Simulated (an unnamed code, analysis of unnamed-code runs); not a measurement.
# Where V_Li puts its levels in the gap of LiBr (Fm-3m)

Charge states of V_Li in LiBr (Fm-3m), set against the band edges. Model: a cell of 54 host atoms with 1 Li taken out.

Program: the unnamed code. Level of theory: place-levels on PBE runs: charge-transition levels and formation energies with image-charge correction and potential alignment at the atomic sites. Results are calculated unless marked as measured.

## (1) Set-up

The cell holds 53 atoms: 26 Li and 27 Br. Its edges and angles: a = 11.686 Å, b = 11.686 Å, c = 11.686 Å, α = 60.0°, β = 60.0°, γ = 60.0°. It derives from LiBr (space group Fm-3m). Nearest the centre at fractional (0.667, 0.667, 0.333): Br28 at 2.75 Å, Br32 at 2.75 Å, Br44 at 2.75 Å, Br34 at 2.75 Å, Br46 at 2.75 Å, Br50 at 2.75 Å, Li35 at 3.90 Å, Li47 at 3.90 Å.

Coordinates:

```xyz
53
Lattice="0.0000 8.2633 8.2633 8.2633 0.0000 8.2633 8.2633 8.2633 0.0000" Properties=species:S:1:pos:R:3 pbc="T T T"
Li    0.0000    0.0000    0.0000
Br    2.7544    2.7544    2.7544
Li    2.7544    2.7544    0.0000
Br    5.5089    5.5089    2.7544
Li    5.5089    5.5089    0.0000
Br    8.2633    8.2633    2.7544
Li    2.7544    0.0000    2.7544
Br    5.5089    2.7544    5.5089
Li    5.5089    2.7544    2.7544
Br    8.2633    5.5089    5.5089
Li    8.2633    5.5089    2.7544
Br   11.0178    8.2633    5.5089
Li    5.5089    0.0000    5.5089
Br    8.2633    2.7544    8.2633
Li    8.2633    2.7544    5.5089
Br   11.0178    5.5089    8.2633
Li   11.0178    5.5089    5.5089
Br   13.7722    8.2633    8.2633
Li    0.0000    2.7544    2.7544
Br    2.7544    5.5089    5.5089
Li    2.7544    5.5089    2.7544
Br    5.5089    8.2633    5.5089
Li    5.5089    8.2633    2.7544
Br    8.2633   11.0178    5.5089
Li    2.7544    2.7544    5.5089
Br    5.5089    5.5089    8.2633
Li    5.5089    5.5089    5.5089
Br    8.2633    8.2633    8.2633
Li    8.2633    8.2633    5.5089
Br   11.0178   11.0178    8.2633
Li    5.5089    2.7544    8.2633
Br    8.2633    5.5089   11.0178
Li    8.2633    5.5089    8.2633
Br   11.0178    8.2633   11.0178
Li   11.0178    8.2633    8.2633
Br   13.7722   11.0178   11.0178
Li    0.0000    5.5089    5.5089
Br    2.7544    8.2633    8.2633
Li    2.7544    8.2633    5.5089
Br    5.5089   11.0178    8.2633
Li    5.5089   11.0178    5.5089
Br    8.2633   13.7722    8.2633
Li    2.7544    5.5089    8.2633
Br    5.5089    8.2633   11.0178
Li    5.5089    8.2633    8.2633
Br    8.2633   11.0178   11.0178
Li    8.2633   11.0178    8.2633
Br   11.0178   13.7722   11.0178
Li    5.5089    5.5089   11.0178
Br    8.2633    8.2633   13.7722
Br   11.0178   11.0178   13.7722
Li   11.0178   11.0178   11.0178
Br   13.7722   13.7722   13.7722
```

Known beforehand: the electronic dielectric constant, 3.56, and the static one, 12.63, from a response run on this crystal (DFPT, PBEsol) at that run's own cell.

The cell's shortest repeat is 11.7 Å.

## (2) Charge states

Levels follow from differences of total energies between charge states, each relaxed by itself.

Each atom starts 0.05 Å or so off its site in a random direction: a symmetric start keeps its symmetry, and would miss off-centre moves and Jahn–Teller distortions. Forces are taken at the zone centre alone. The cell holds 1 electron more than the neutral one, with a uniform background that keeps it neutral on the whole.

The sampling was tested on the host first: at the k-points planned (1x1x1 Gamma-centred) its energy lies 0.036 eV an atom from the dense-mesh value, so the final energies take a denser sampling.

One state's input; the others differ in charge, spin, start and seed, and in occupations where the table says so.

File qm1.relax_smeared/input.yaml:

```yaml
crystal:
  lattice:
    - [0.0, 2.75444022, 2.75444022]
    - [2.75444022, 0.0, 2.75444022]
    - [2.75444022, 2.75444022, 0.0]
  atoms:
    - { symbol: Li, position: [0.0, 0.0, 0.0] }
    - { symbol: Br, position: [0.5, 0.5, 0.5] }
  supercell: [3, 3, 3]
  defects: [{ vacancy: 50 }]
total_charge: -1
basis:
  ecutwfc: 420
  xc_grid: 2
hamiltonian:
  xc: pbe
kpoints:
  mp_grid: { grid: [1, 1, 1] }
scf:
  occupations: { method: fermi_dirac, width: 0.01 }
  max_iter: 80
output:
  forces: true
  charged_corrections: { epsilon: 3.56, static_epsilon: 12.63 }
relax:
  f_tol: 0.01
  max_steps: 80
  random_displacement: { amplitude: 0.05, seed: 3510 }
checkpoint:
  write: "../qm1.relax_smeared.run"
  compress: false
  write_wavefunctions: true
  write_every: 100000
```

Run with:

```bash
dft run input.yaml --threads 4 --pin off --max-ram 7536MiB --backend cpu --events-out ev --progress --plain --runs-dir out
```

The relaxed structure is kept and the sampling changed to a 2×2×2 shifted mesh.

The run of this state that the levels use, under PBE:

File qm1.point/input.yaml:

```yaml
crystal:
  checkpoint: "../qm1.relax_smeared.run"
  host: checkpoint
total_charge: -1
basis:
  ecutwfc: 420
  xc_grid: 2
hamiltonian:
  xc: pbe
kpoints:
  mp_grid: { grid: [2, 2, 2], shift: [0.5, 0.5, 0.5] }
scf:
  occupations: { method: fermi_dirac, width: 0.01 }
  max_iter: 80
output:
  forces: true
  eigenvalues: true
  charged_corrections:
    epsilon: 3.56
    static_epsilon: 12.63
    defect_position: [0.666667, 0.666667, 0.333333]
  eigenstates: { localisation: true }
  populations: true
  band_densities: [{ bands: [v1, v1] }, { bands: [c1, c1] }]
  write_density: true
  write_potential: true
  volumetric_format: npy
checkpoint:
  read: "../qm1.relax_smeared.run"
  write: "../qm1.point.run"
  compress: false
  write_wavefunctions: false
  write_every: 100000
```

Relaxations under PBE at the zone centre alone; times on 4 threads of Arm Neoverse V2, shared host:

```
charge  moment (μB)  occupations    outcome  steps  largest displacement against the far atoms (Å)  time
    −1            0  fermi-dirac  converged      4                                            0.10  15 s
     0            1  fermi-dirac  converged      4                                            0.09  42 s
```

Single points under PBE at a 2×2×2 shifted mesh; times on 4 threads of Arm Neoverse V2, shared host:

```
charge  moment (μB)  occupations    outcome     time
    −1            0  fermi-dirac  converged     67 s
     0            1  fermi-dirac  converged  2.7 min
```

Distances (Å) from the ideal centre to the nearest atoms after relaxation with PBE:

```
charge  moment (μB)       1.       2.       3.       4.       5.       6.
    −1            0  Br 2.85  Br 2.85  Br 2.85  Br 2.85  Br 2.85  Br 2.86
     0            1  Br 2.84  Br 2.84  Br 2.84  Br 2.85  Br 2.85  Br 2.85
```

## (3) Placing the levels, PBE

A charged cell interacts with its images and the background, and its potential has another zero than the host's. place-levels removes the first by a point-charge model, screened by the static dielectric constant since the ions have relaxed around the charge, and the second by comparing potentials at atoms far from the defect.

The host is a run of the defect-free crystal in the same cutoffs, grids and k-points, so that basis and sampling errors cancel in part in the differences. Its band edges come from a run of the primitive cell that searches the zone for them. Chemical potentials are energies per atom of Li (bcc), run with the same functional and cutoff.

File levels.point.yaml:

```yaml
host:
  run: host.point.run
  levels_from: { run: edges.point.run }
states: [qm1.point.run, q0_M1.point.run]
geometry_from:
  qm1.point.run: qm1.relax_smeared.run
  q0_M1.point.run: q0_M1.relax_smeared.run
chemical_potentials:
  Li:
    energy: -204.685469
    dataset: "<sha256 of the dataset>"
epsilon: 3.56
static_epsilon: 12.63
vertical:
  - { from: qm1.point.run, to: qm1.point_neutral.run }
```

Run with:

```bash
dft place-levels levels.point.yaml -- --threads 4 --pin off --max-ram 7536MiB
```

Numbers of over 12 decimals in the logs are rounded to 6 here.

Log:

```text
[... repeated set-up lines and file paths are left out, and long positions are rounded to six places ...]
(0/-1) 0.179 eV above the valence edge, 4.735 eV under the conduction edge
formation energy of charge 0: +4.001 eV with the Fermi level at the valence edge
formation energy of charge -1: +4.180 eV with the Fermi level at the valence edge
vertical -1 to 0: no energy, since no alignment is typed
  the change from vertical[0].from (qm1.point.run) to vertical[0].to (qm1.point_neutral.run): by its potential at epsilon 3.56 it stands at 0.667 0.661 0.337, with an rms radius of about 6.3 Å (3.6 3.6 3.6 Å across the planes of the cell's vectors); [...]
  edges by pbe of host.levels_from (edges.point.run), its mesh sampled to repeats of 35.06 Å (the valence edge +0.025 eV and the conduction edge -0.266 eV from those of the host's own run), gap 4.915 eV; the host is sampled to repeats of 23.37 Å
  the defect's cells are sampled to repeats of 23.37 Å, like sampling
  charge 0: +0.000 eV for its dipole among its images, +0.000 omitted
  states[1] (q0_M1.point.run): levels filled in part (TS 0.006 eV): its energy is of no whole electron's
  charge -1: -80545.0302 eV with its correction of +0.245 eV, at epsilon 12.63, aligned at sites: -0.0868 eV, mean over 21 atomic sites at or beyond 5.84 Å from the defect at [0.6667, 0.6667, 0.3333], with +0.000000 for the charge's moments and without [...]
  of states[1] (q0_M1.point.run): its alignment with the host at atomic sites is doubtful: the cell is too small to show whether the defect's potential has decayed: take a larger one
  of states[0] (qm1.point.run): it parts from the run at its places by a charge that spreads by about 3.6 Å along one vector (1.7 Å or more is wide), by its potential at epsilon 3.56, taken for that of held ions (one typed too small widens it), where the cell [...]
  of vertical[0].from (qm1.point.run): it parts from the run at its places by a charge that spreads by about 3.6 Å along one vector (1.7 Å or more is wide), by its potential at epsilon 3.56, taken for that of held ions (one typed too small widens it), where [...]
  vertical[0].to (qm1.point_neutral.run): levels filled in part (TS 0.006 eV): its energy is of no whole electron's
```

Wall time 0.21 s (4 threads of Arm Neoverse V2, shared host).

Levels between the charges placed, in eV above the valence top:

```
     gap (eV)  (0/−1)
PBE      4.91    0.18
```

Corrections by state:

```
charge  moment (μB)  image terms and alignment (eV)  band filling (eV)  ε used  over the lowest of its charge, as the program ranks them, band filling apart (eV)
     0          1.0                           0.000                  -       -                                                                              0.000
    −1          0.0                           0.245                  -   12.63                                                                              0.000
```

The charged structures listed were also run neutral, and place-levels reads from each pair, by the potential or the spins, how wide the charge is by which they differ; that can be the carrier of either run.

```
charge  rms radius (Å)  spread where it is widest against the cell (Å)  wide from (Å)  reading
    −1             6.3                                            3.65           1.65     wide
```

The neutral runs of these pairs need not share the spin of the lowest neutral state, and very wide values only mean spread over the cell.

From the program's caveats on the states, each cut to its opening words:

- charge 0 (1 μB), −1: its alignment with the host at atomic sites is doubtful: the cell is too small to show whether the defect's potential has decayed: take a larger one
- charge −1: it parts from the run at its places by a charge that spreads by about 3.6 Å along one vector (1.7 Å or more is wide), by its potential at epsilon 3.56, taken [...]

The host's formation energy from the elements is -1.546 eV per atom; it sets how far the chemical potentials can move.

Limit set by the element alone; other compounds of these elements are not counted. Chemical potentials from the elements' reference states: Br 0.00 eV, Li -3.09 eV. Formation energy by charge state (Br-rich; gap 4.91 eV):

```
charge  at valence top (eV)  at conduction bottom (eV)  correction included (eV)
     0                 0.91                       0.91                      0.00
    −1                 1.09                      -3.83                      0.24
```

Fermi level (eV), lowest formation energy (eV) and a bar from the least value:
```
     0.00       0.91 ##############################
     0.45       0.64 ############################
     0.89       0.19 #########################
     1.34      -0.25 #######################
     1.79      -0.70 ####################
     2.23      -1.14 #################
     2.68      -1.60 ##############
     3.13      -2.04 ###########
     3.58      -2.49 ########
     4.02      -2.93 ######
     4.47      -3.38 ###
     4.91      -3.83
```

Limit set by the element alone; other compounds of these elements are not counted. Chemical potentials from the elements' reference states: Li 0.00 eV, Br -3.09 eV. Formation energy by charge state (Li-rich; gap 4.91 eV):

```
charge  at valence top (eV)  at conduction bottom (eV)  correction included (eV)
     0                 4.00                       4.00                      0.00
    −1                 4.18                      -0.73                      0.24
```

```json
{"Fermi level (eV)": "0.00", "lowest formation energy (eV)": "4.00"}
{"Fermi level (eV)": "0.45", "lowest formation energy (eV)": "3.73"}
{"Fermi level (eV)": "0.89", "lowest formation energy (eV)": "3.29"}
{"Fermi level (eV)": "1.34", "lowest formation energy (eV)": "2.84"}
{"Fermi level (eV)": "1.79", "lowest formation energy (eV)": "2.39"}
{"Fermi level (eV)": "2.23", "lowest formation energy (eV)": "1.95"}
{"Fermi level (eV)": "2.68", "lowest formation energy (eV)": "1.50"}
{"Fermi level (eV)": "3.13", "lowest formation energy (eV)": "1.05"}
{"Fermi level (eV)": "3.58", "lowest formation energy (eV)": "0.60"}
{"Fermi level (eV)": "4.02", "lowest formation energy (eV)": "0.16"}
{"Fermi level (eV)": "4.47", "lowest formation energy (eV)": "-0.29"}
{"Fermi level (eV)": "4.91", "lowest formation energy (eV)": "-0.73"}
```

## (4) Effect of the sampling

The relaxations' own energies give the levels at their sampling, for comparison.

File levels.relax_mesh.yaml:

```yaml
host:
  run: host.relax.run
  levels_from: { run: edges.relax.run }
states: [qm1.relax_smeared.run, q0_M1.relax_smeared.run]
chemical_potentials:
  Li:
    energy: -204.685469
    dataset: "<sha256 of the dataset>"
```

Run with:

```bash
dft place-levels levels.relax_mesh.yaml -- --threads 4 --pin off --max-ram 7536MiB
```

Log:

```text
(0/-1) 0.246 eV above the valence edge, 4.668 eV under the conduction edge
formation energy of charge 0: +3.900 eV with the Fermi level at the valence edge
formation energy of charge -1: +4.146 eV with the Fermi level at the valence edge
  edges by pbe of host.levels_from (edges.relax.run), its mesh sampled to repeats of 35.06 Å (the valence edge -0.038 eV and the conduction edge -0.027 eV from those of the host's own run), gap 4.915 eV; the host is sampled to repeats of 11.69 Å
[... the lines on each state left out ...]
```

Wall time 0.1 s (4 threads).

Levels between neighbouring charges, in eV above the valence top:

```
                       gap (eV)  (0/−1)
the zone centre alone      4.91    0.25
 a 2×2×2 shifted mesh      4.91    0.18
```

Going from the zone centre alone to a 2×2×2 shifted mesh moves the levels that carry no band-filling term by up to 0.07 eV and formation energies against the elements by up to 0.10 eV.

## (5) What a wrong or other choice does

A choice is tested by changing it alone.

levels.try0.yaml is levels.point.yaml with these lines changed:

```diff
-epsilon: 3.56
-static_epsilon: 12.63
+epsilon: 500.0
+static_epsilon: 500.0
```

Run with:

```bash
dft place-levels levels.try0.yaml -- --threads 4 --pin off --max-ram 7536MiB
```

Log:

```text
(0/-1) 0.076 eV above the valence edge, 4.839 eV under the conduction edge
formation energy of charge 0: +4.001 eV with the Fermi level at the valence edge
formation energy of charge -1: +4.077 eV with the Fermi level at the valence edge
vertical -1 to 0: no energy, since no alignment is typed
[...]
[... the lines on each state left out ...]
```

Run time: 0.2 s. Hardware: 4 threads of Arm Neoverse V2, shared host.

The change: a very large dielectric constant, which removes the point-charge term and changes the alignment.

Levels in eV above the valence top; the changed ones are not the defect's:

```
           gap (eV)  (0/−1)
  changed      4.91    0.08
as set up      4.91    0.18
```

The largest shift is 0.10 eV.

## (6) What came out

```
gap of the host                                                          : 4.91 eV (PBE)
level (0/minus 1)                                                        : 0.18 eV above the valence top
lowest of the charges placed, just above the valence top (0.02 eV)       : 0
lowest of the charges placed, just below the conduction bottom (0.02 eV) : −1
lowest formation energy at mid-gap of the charges run, Br-rich           : -1.37 eV
lowest formation energy at mid-gap of the charges run, Li-rich           : 1.72 eV
```

What this shows: Of the charges placed (−1 and 0), the lowest changes at 0.18 eV (0/−1) above the valence top, in a gap of 4.91 eV. (0/−1) lies nearer to a band edge than the share of the finite-size correction in it (0.24 eV), and that correction holds for a localised charge alone. Charges above 0 and below −1 were not placed, so these runs say nothing of levels that involve them. States placed: 0 at 1 μB; −1 at 0 μB. Other spin states or structures, where not listed, weren't placed. Going from the zone centre alone to a 2×2×2 shifted mesh moves the levels that carry no band-filling term by up to 0.07 eV and formation energies against the elements by up to 0.10 eV. The program doubts the alignment of potentials for at least one state, a sign that the cell is small. Keep in mind: PBE makes the gap too small and tends to spread out bound carriers.

[Logs are printed without paths, hosts, clocks, repeated set-up lines and the standing remarks that a program may print on its own settings, such as how far it seeks lower states.]

[Hosts, paths, dates, database ids (printed as entryN), source tags and the programs' standing remarks are cut or masked in the printed files.]

[Where a table of states has a column of steps, it counts the stored structures, which are thinned; the runs took as many ionic steps or more.]

[A defect's name tells the site on which it was built; relaxed atoms can leave that site.]

[For some hosts the program warned that the k-mesh of the response run may be too coarse for force constants and the static dielectric constant; such warnings are not shown here.]
